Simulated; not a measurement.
# CdS (Hawleyite): B_T against temperature, fitted and tested on a withheld row

System: CdS (Hawleyite), 1 Cd and 1 S in the cell, space group F-43m. Cell as run: a = 4.248, b = 4.248, c = 4.248 Å, angles 60.0, 60.0, 60.0°, 2 atoms. From the study “Quasi-harmonic thermodynamics of CdS (Hawleyite, F-43m)”.

Method: DFT RPBE, scalar-relativistic, plane waves, PAW. Settings shared by all rows: cutoff 487.2 eV, 8×8×8 k-mesh, fixed occupations, 2×2×2 q-mesh. The program's warnings: phonon interpolation lacks quadrupole term and thermal expansion settings.

Quasi-harmonic; a, b, c are the run's own cell vectors.

Results; the value marked ? is withheld:

```csv
temperature (K),B_T (GPa)
0,46.19
50,46.05
100,45.63
150,45.10
200,44.53
250,43.95
298.15,43.38
300,?
350,42.77
400,42.18
450,41.59
500,41.00
550,40.41
600,39.83
650,39.24
700,38.65
750,38.07
800,37.49
```

Q: Choose a law, fit it, and give the withheld B_T (temperature = 300 K).

**Law.** Once most modes are excited, both the growth of the volume and the vibrations' own part of the curvature go almost in proportion to T, so B_T is close to a straight line. Only rows from 300 K up are used. In symbols, B_T = c0 + c1 τ, τ = T/100 K, with B_T in GPa.

**Fit.** Least squares on 10 rows: the means are 5.75 for τ and 40.123 for the value; the sums about the means are Sxx = 20.625 and Sxy = -24.2125. So c1 = Sxy/Sxx = -1.1739 and c0 = 40.123 − c1 × 5.75 = 46.8732.

```csv
temperature (K),τ,computed,fit,computed − fit
350,3.5,42.77,42.765,0.005
400,4,42.18,42.178,0.002
450,4.5,41.59,41.591,-0.001
500,5,41.00,41.004,-0.004
550,5.5,40.41,40.417,-0.007
600,6,39.83,39.830,0.000
650,6.5,39.24,39.243,-0.003
700,7,38.65,38.656,-0.006
750,7.5,38.07,38.069,0.001
800,8,37.49,37.482,0.008
```

The modulus falls by 1.17 GPa for each 100 K, 2.7 % of its value at 300 K.

**Prediction.** At temperature = 300 K, τ = 3, so the law predicts 43.351 GPa. The computed value is 43.36 GPa, 0.009 above the prediction (under 0.1 % of it). The row lies beyond the fitted rows, so this is an extrapolation. The miss is 1.9 times the rms residual of the fit, 0.005.

The run (DFPT phonons and thermal expansion, RPBE, CdS, 2 atoms, k-mesh 8×8×8, cutoff 487.2 eV, q-mesh 2×2×2) took 6.2 min on 2 threads of Arm Neoverse V1, shared host.

[Logs are printed without paths, hosts, clocks, repeated set-up lines and the standing remarks that a program may print on its own settings, such as how far it seeks lower states.]

[Hosts, paths, dates, database ids (printed as entryN), source tags and the programs' standing remarks are cut or masked in the printed files.]

[A step with changed settings may run another functional than the one named; its input shows which.]

[Pressures of single members of a volume series are the stress at the run's cutoff; with an incomplete basis they can lie off −dE/dV of the same runs, and they are not shown converged.]
